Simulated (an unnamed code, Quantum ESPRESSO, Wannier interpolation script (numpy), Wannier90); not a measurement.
# AgPd: intrinsic spin Hall effect, part 2 of 2

How well does AgPd turn a charge current into a spin current?

Quantum ESPRESSO and Wannier90; PBE, plane waves, spinors with spin–orbit coupling; Wannier interpolation.

So far. Step 2 (Self-consistent run): The run, held to time reversal, converged; its Fermi energy lies at 18.16 eV on this program's zero.

In doubt: a PseudoDojo file used here is known to give poor structures and forces, which bears on pressures, cells, forces and phonons.

## 7. Check of the interpolation

Level of this step: PBE plane-wave DFT on spinors with spin-orbit coupling, PseudoDojo norm-conserving fully relativistic potentials; Wannier interpolation (Wannier90).

Before any sum the model is held against the path.

Contents of w.win:

```
(the same file with)
geninterp = true
```

Command:

```sh
$ OMP_NUM_THREADS=1 postw90.x w > geninterp.out
```

Log:

```text
[excerpt: banners, tables of k-points and intermediate centres left out]
                                    SYSTEM
                                    ------
                              Lattice Vectors (Ang)
                    a_1     1.411943   0.815186   4.634355
                    a_2    -1.411943   0.815186   4.634355
                    a_3     0.000000  -1.630371   4.634355
                   Unit Cell Volume:      32.00473  (Ang^3)
                        Reciprocal-Space Vectors (Ang^-1)
                    b_1     2.225014   1.284612   0.451928
                    b_2    -2.225014   1.284612   0.451928
                    b_3    -0.000000  -2.569225   0.451928
 *----------------------------------------------------------------------------*
 |   Site       Fractional Coordinate          Cartesian Coordinate (Ang)     |
 +----------------------------------------------------------------------------+
 | ag   1   0.00000   0.00000   0.00000   |    0.00000   0.00000   0.00000    |
 | pd   1   0.50000   0.50000   0.50000   |    0.00000  -0.00000   6.95153    |
 *----------------------------------------------------------------------------*
 *-------------------------------- POSTW90 -----------------------------------*
 |  Number of Wannier Functions               :                36             |
 |  Number of electrons per state             :                 1             |
 |  Scissor shift applied to conduction bands :             0.000             |
 |  Number of valence bands                   :       not defined             |
 |  Fermi energy (eV)                         :             0.000             |
 |  Output verbosity (1=low, 5=high)          :                 1             |
 |  Timing Level (1=low, 5=high)              :                 1             |
[... cut ...]
 *----------------------------------------------------------------------------*
 *----------------------------------------------------------------------------*
 *------------------------Generic Band Interpolation--------------------------*
 |  Compute Properties at given k-points      :                 T             |
 |  Calculate band gradients                  :                 F             |
 |  Write data into a single file             :                 T             |
 *----------------------------------------------------------------------------*
 *---------------------------------- K-MESH ----------------------------------*
 +----------------------------------------------------------------------------+
 |                    Distance to Nearest-Neighbour Shells                    |
 |                    ------------------------------------                    |
 |          Shell             Distance (Ang^-1)          Multiplicity         |
 |          -----             -----------------          ------------         |
 +----------------------------------------------------------------------------+
 | The b-vectors are chosen automatically                                     |
 | The following shells are used:                       1,  2                 |
 +----------------------------------------------------------------------------+
 |                        Shell   # Nearest-Neighbours                        |
 |                        -----   --------------------                        |
 |                          1               2                                 |
 |                          2               6                                 |
 +----------------------------------------------------------------------------+
 | Completeness relation is fully satisfied [Eq. (B1), PRB 56, 12847 (1997)]  |
 +----------------------------------------------------------------------------+
 |                  b_k Vectors (Ang^-1) and Weights (Ang^2)                  |
 |                  ----------------------------------------                  |
 |            No.         b_k(x)      b_k(y)      b_k(z)        w_b           |
 |            ---        --------------------------------     --------        |
 +----------------------------------------------------------------------------+
 |                           b_k Directions (Ang^-1)                          |
 |                           -----------------------                          |
 |            No.           x           y           z                         |
 |            ---        --------------------------------                     |
 +----------------------------------------------------------------------------+
 Reading restart information from file w.chk :
 written on   at 01:10:32 ... done
 *---------------------------------------------------------------------------*
 |                      Generic Band Interpolation routines                  |
 *---------------------------------------------------------------------------*
 |                                All done.                                  |
 *---------------------------------------------------------------------------*
 *===========================================================================*
 *===========================================================================*
 All done: postw90 exiting
```

Wannier model against the run's bands. The electronic bands at the labelled points (eV, zero at the Fermi level; # counts the bands kept):

| point | #17 | #18 | #19 | #20 | #21 | #22 | #23 | #24 |
| --- | --- | --- | --- | --- | --- | --- | --- | --- |
| Γ | -1.83 | -1.83 | -0.71 | -0.71 | -0.50 | -0.50 | 0.44 | 0.44 |
| halfway | -1.94 | -1.94 | -1.43 | -1.43 | -0.84 | -0.84 | -0.65 | -0.65 |
| T | -2.48 | -2.48 | -2.09 | -2.09 | -1.01 | -1.01 | -0.80 | -0.80 |
| halfway | -1.49 | -1.49 | -0.84 | -0.84 | -0.29 | -0.29 | -0.07 | -0.07 |
| H2 | -1.55 | -1.55 | -0.74 | -0.74 | 5.22 | 5.22 | 5.89 | 5.89 |
| halfway | -1.57 | -1.57 | -0.81 | -0.81 | 5.21 | 5.21 | 5.67 | 5.67 |
| H0 | -1.55 | -1.55 | -0.74 | -0.74 | 5.22 | 5.22 | 5.89 | 5.89 |
| halfway | -1.29 | -1.29 | -0.93 | -0.93 | 3.52 | 3.52 | 3.85 | 3.85 |
| L | -1.39 | -1.39 | 0.06 | 0.06 | 2.19 | 2.19 | 2.90 | 2.90 |
| halfway | -1.87 | -1.87 | -1.13 | -1.13 | -0.90 | -0.90 | 3.88 | 3.88 |
| Γ | -1.83 | -1.83 | -0.71 | -0.71 | -0.50 | -0.50 | 0.44 | 0.44 |

The same for DFT:

```csv
point,#17,#18,#19,#20,#21,#22,#23,#24
Γ,-1.83,-1.83,-0.71,-0.71,-0.50,-0.50,0.44,0.44
T,-2.48,-2.48,-2.09,-2.09,-1.01,-1.01,-0.80,-0.80
H2,-1.55,-1.55,-0.74,-0.74,4.73,4.73,5.34,5.34
H0,-1.55,-1.55,-0.74,-0.74,4.73,4.73,5.34,5.34
L,-1.39,-1.39,0.06,0.06,2.19,2.19,2.90,2.90
Γ,-1.83,-1.83,-0.71,-0.71,-0.50,-0.50,0.44,0.44
```

This step gave:

| Item | Value |
| --- | --- |
| miss along the path near the Fermi energy, r.m.s. | 0.0094 eV |
| miss along the path near the Fermi energy, largest | 0.0682 eV |

## 8. Interpolation on dense meshes

Now the model is summed over the zone. Several meshes show the convergence; the finer ones use the symmetry of the state to skip equivalent points.

A script takes Wannier90's subspace and gauge as they are, with no iterations of its own, and reads the exact spin matrices. Pairs of states closer than 0.02 eV are damped in the spin and orbital sums (the key broadening serves the optics alone). Meshes are rounded to multiples of the Wannier mesh, and the results are averaged over the point group, which imposes its zeros and equalities. The key l_leaves_out drops the listed p shells from the orbital operator. 

Contents of berry.in:

```
seed = w
model = wannier90
reduce_mesh = true
fermi_energy = 18.15589
temperature = 100
threads = 4
electrons = 21
meshes = 24 24 24  48 48 48  72 72 72
outer_window = 10.69 59.86
frozen_window = 10.69 21.16
l_leaves_out = 2 5  # p shells of the metals
broadening = 0.2
```

Command:

```sh
$ python berry.py berry.in
```

Log:

```text
Wannier interpolation of Berry-phase quantities

 bands 74, functions 36, k-points 216 (6 6 6), neighbours 8
 states in the outer window: 64 to 72; frozen: 20 to 24
 subspace: Omega_I = 26.0833 A^2 [...]; least singular value of the projections 1.90e-01; [...]; share on the trial orbitals 0.9949
 total spread 45.7862 A^2
   n      centre (A)                     spread (A^2)
   1    0.0000    0.0000    0.0000     1.8635
   2    0.0000    0.0000    0.0000     1.8635
   3    0.0000    0.0000    0.0000     1.9919
   4    0.0000    0.0000    0.0000     1.9919
   5    0.0000    0.0000    0.0000     1.9219
   6    0.0000    0.0000    0.0000     1.9219
[...]
sums are averaged over 24 operations of the point group (12 with time reversal)
 Fermi level of the model for 21 electrons at 100 K: 18.1160 eV (-40 meV from the typed one)
 model ready after 13 s

 anomalous Hall conductivity at the Fermi level (S/cm)
   mesh            T = 0: yz          zx          xy    |  T: yz          zx          xy       seconds   points summed
   24   24   24          0.0         0.0         0.0  |         0.0         0.0         0.0      10.2     13824
   48   48   48          0.0         0.0         0.0  |         0.0         0.0         0.0      10.7     14040
   72   72   72          0.0         0.0         0.0  |         0.0         0.0         0.0      29.8     40824
 mesh 24 24 24: spin Hall z:xy x:yz y:zx     900.2     341.8     328.0; orbital      85.9     -35.3      68.6; Nernst   0.000   0.000   0.000
 mesh 48 48 48: spin Hall z:xy x:yz y:zx    1005.5     392.5     372.5; orbital      97.9      58.1      73.0; Nernst   0.000   0.000   0.000
 mesh 72 72 72: spin Hall z:xy x:yz y:zx     930.6     381.7     364.3; orbital      99.0      34.0      71.0; Nernst   0.000   0.000   0.000
 largest part removed by the averaging on the shifted mesh 24 24 24 (noise of model and mesh): ahc 0, shc 18, ohc 47

 at the Fermi level, T = 100 K: states below 21.002, density of states 1.086 /eV a cell
[...]
plasma energies xx yy zz (eV):    6.491    6.491    5.550
[...]
spin Hall conductivity ((hbar/e) S/cm); rows current, columns field
   x        -9.0        0.0        0.0
             0.0        9.0      381.7
             0.0     -364.3        0.0
   y         0.0        9.0     -381.7
             9.0        0.0        0.0
           364.3        0.0        0.0
   z         0.0      930.6        0.0
          -930.6        0.0        0.0
             0.0        0.0        0.0
 orbital (atom-centred) Hall conductivity ((hbar/e) S/cm); rows current, columns field
   x        -9.6        0.0        0.0
             0.0        9.6       34.0
             0.0      -71.0        0.0
   y         0.0        9.6      -34.0
             9.6        0.0        0.0
            71.0        0.0        0.0
   z         0.0       99.0        0.0
           -99.0        0.0        0.0
             0.0        0.0        0.0
[...]
done after 63 s
```

Elapsed: 64 s, on 4 threads; peak memory 0.74 GiB; 3.8 min of CPU time.

Counting electrons on the dense mesh moves the Fermi energy by -40 meV from the typed one; the mesh and smearing of the self-consistent run and the miss of the model all enter. All sums of the script use the moved value.

The model follows the run's bands within 1.5 eV of the Fermi energy to 9.4 meV r.m.s. and 68 meV at worst, inside the 50 and 400 meV that were set as limits.

On the meshes from coarse to fine the spin Hall component z:xy at 100 K reads 900, 1006 and 931 (hbar/e) S/cm. The last step changes it by about 8 %.

T = 100 K, mesh [72, 72, 72]. The spin Hall conductivity by shift of the Fermi energy, zero at the neutral filling; values in (hbar/e) S/cm:

```csv
shift of the Fermi energy (eV),z:xy,x:yz,y:zx
-1.50,-73.5,143,230
-1.40,-55.7,260,209
-1.35,-40.4,354,279
-1.25,-118,406,329
-1.20,-185,454,391
-1.10,-102,631,554
-1.00,310,722,655
-0.95,421,776,703
-0.85,688,1004,889
-0.75,914,969,884
-0.70,1028,872,827
-0.60,1136,641,652
-0.55,1058,566,576
-0.45,957,479,483
-0.35,968,448,436
-0.30,948,437,422
-0.20,1007,417,399
-0.10,1020,393,375
-0.05,973,390,373
0.00,931,382,364
0.05,866,364,348
0.10,772,378,362
0.20,543,376,366
0.30,407,379,373
0.35,372,285,278
0.45,295,258,258
0.55,244,230,230
0.60,225,210,211
0.70,194,190,191
0.75,182,180,182
0.85,160,162,164
0.95,144,150,151
1.00,136,145,146
1.10,123,133,134
1.20,112,125,126
1.25,108,121,122
1.35,98.9,113,114
1.40,95.1,110,111
1.50,87.8,105,106
```

## 9. Spin Hall conductivity by postw90

postw90 gives one component by its own formula, as a check of size and sign.

Contents of w.win:

```
(the same file with)
berry = true
berry_task = shc
shc_method = qiao
berry_kmesh = 18 18 18
shc_alpha = 1
shc_beta = 2
shc_gamma = 3
kubo_adpt_smr = false
kubo_smr_fixed_en_width = 0.05
fermi_energy_min = 17.1559
fermi_energy_max = 19.1559
fermi_energy_step = 0.1
```

Command:

```sh
$ OMP_NUM_THREADS=1 mpirun -n 4 postw90.x w > shc.out
```

Log:

```text
[excerpt: banners, tables of k-points and intermediate centres left out]
                                    SYSTEM
                                    ------
                              Lattice Vectors (Ang)
                    a_1     1.411943   0.815186   4.634355
                    a_2    -1.411943   0.815186   4.634355
                    a_3     0.000000  -1.630371   4.634355
                   Unit Cell Volume:      32.00473  (Ang^3)
                        Reciprocal-Space Vectors (Ang^-1)
                    b_1     2.225014   1.284612   0.451928
                    b_2    -2.225014   1.284612   0.451928
                    b_3    -0.000000  -2.569225   0.451928
 *----------------------------------------------------------------------------*
 |   Site       Fractional Coordinate          Cartesian Coordinate (Ang)     |
 +----------------------------------------------------------------------------+
 | ag   1   0.00000   0.00000   0.00000   |    0.00000   0.00000   0.00000    |
 | pd   1   0.50000   0.50000   0.50000   |    0.00000  -0.00000   6.95153    |
 *----------------------------------------------------------------------------*
 *-------------------------------- POSTW90 -----------------------------------*
 |  Number of Wannier Functions               :                36             |
 |  Number of electrons per state             :                 1             |
 |  Scissor shift applied to conduction bands :             0.000             |
 |  Number of valence bands                   :       not defined             |
 |  Fermi energy     :      21 steps from   17.156 to   19.156 eV             |
 |  Output verbosity (1=low, 5=high)          :                 1             |
 |  Timing Level (1=low, 5=high)              :                 1             |
[... cut ...]
 +----------------------------------------------------------------------------+
 | Completeness relation is fully satisfied [Eq. (B1), PRB 56, 12847 (1997)]  |
 +----------------------------------------------------------------------------+
 |                  b_k Vectors (Ang^-1) and Weights (Ang^2)                  |
 |                  ----------------------------------------                  |
 |            No.         b_k(x)      b_k(y)      b_k(z)        w_b           |
 |            ---        --------------------------------     --------        |
 +----------------------------------------------------------------------------+
 |                           b_k Directions (Ang^-1)                          |
 |                           -----------------------                          |
 |            No.           x           y           z                         |
 |            ---        --------------------------------                     |
 +----------------------------------------------------------------------------+
 Reading restart information from file w.chk :
 written on   at 01:10:32 ... done
 Reading overlaps from w.mmn in get_AA_R
 Reading spin matrices from w.spn in get_SS_R : Created
 Reading spin matrices from w.spn in get_SHC_R : Created
 Reading overlaps from w.mmn in get_SHC_R
 Properties calculated in module  b e r r y
   * Spin Hall Conductivity
     Qiao's SHC (Phys.Rev.B 98.214402)
     Fermi energy scan
 Calculation started
 Interpolation grid: 18 18 18
 Using fixed smearing
       fixed smearing width    0.050 eV
 Output data files related to Spin Hall conductivity:
   * w-shc-fermiscan.dat
 All done: postw90 exiting
```

T = 0 K, mesh [18, 18, 18]. The spin Hall conductivity, z:xy by shift of the Fermi energy, zero at the Fermi energy typed for the model:

```
shift of the Fermi energy (eV)  spin Hall conductivity, z:xy ((hbar/e) S/cm)
                        -1.000                                           511
                        -0.900                                           870
                        -0.800                                           875
                        -0.700                                           761
                        -0.600                                          1022
                        -0.500                                           722
                        -0.400                                           668
                        -0.300                                          1266
                        -0.200                                          2408
                        -0.100                                          1096
                         0.000                                          1455
                         0.100                                           936
                         0.200                                           452
                         0.300                                           324
                         0.400                                           302
                         0.500                                           232
                         0.600                                           182
                         0.700                                           150
                         0.800                                           136
                         0.900                                           117
                         1.000                                           101
```

The scan is centred on the Fermi energy typed for the model. At zero temperature and on this coarse mesh it is a rough check: at zero shift it gives 1455, and the dense sum at 100 K gave 931 for this component, at a Fermi energy moved by -40 meV. The two also damp close pairs of states differently (0.05 and 0.02 eV), which matters where spin–orbit splittings are that small.

## 10. A check by hand

The volume an atom is 16.00 Å³, and its cube root, d = 2.52 Å, serves as a length scale. One conductance quantum over that length gives (e²/h)/d = 3.874×10⁻⁵ S / 2.52×10⁻⁸ cm = 1537 S/cm. The computed 931 (ħ/e) × S/cm is 0.61 of that. For a sample with a resistivity of 50 μΩ cm (σ = 2×10⁴ S/cm, a value assumed for the example) the spin Hall angle, θ = (2e/ħ) σ_s/σ, would be 2 × 931/20000 = 9.3 %; authors who leave out the factor 2 quote half of that.

## 11. Summary of results

```
spin Hall conductivity z:xy (spin:current,field) at 100 K : 931 (hbar/e) S/cm
Wannier functions                                         : 36, miss along the path 9.4 meV r.m.s. near the Fermi energy
```

In words: The spin Hall conductivity z:xy is 931 (hbar/e) S/cm, a sizeable value. Within ±1.0 eV this spin Hall component is largest in size, about 1136, with the Fermi energy shifted by -0.60 eV; away from zero shift the mesh wasn't checked. Along the transition series the intrinsic spin Hall conductivity tends to be negative up to about seven s and d electrons an atom and positive beyond, following the sign of L·S. This crystal has 10, and its sign follows the trend. Only the intrinsic part is computed; wherever there are carriers, scattering adds side-jump and skew parts of either sign. The cell comes from a database of computed structures and need not be a phase that has been made.

[Logs and program files are shortened in this print: banners, set-up blocks, solver, clock and traceback lines can be left out without a mark of their own.]

[Logs are printed without paths, hosts, clocks, repeated set-up lines and the standing remarks that a program may print on its own settings, such as how far it seeks lower states.]

[Hosts, paths, dates, database ids (printed as entryN), source tags and the programs' standing remarks are cut or masked in the printed files.]

[Where a cell is said to come from a database of computed structures, the database is the Materials Project.]

[Lattice constants of own cells that a recipe calls measured were typed without a cited source.]

[This study's Quantum ESPRESSO runs used version 7.5.]
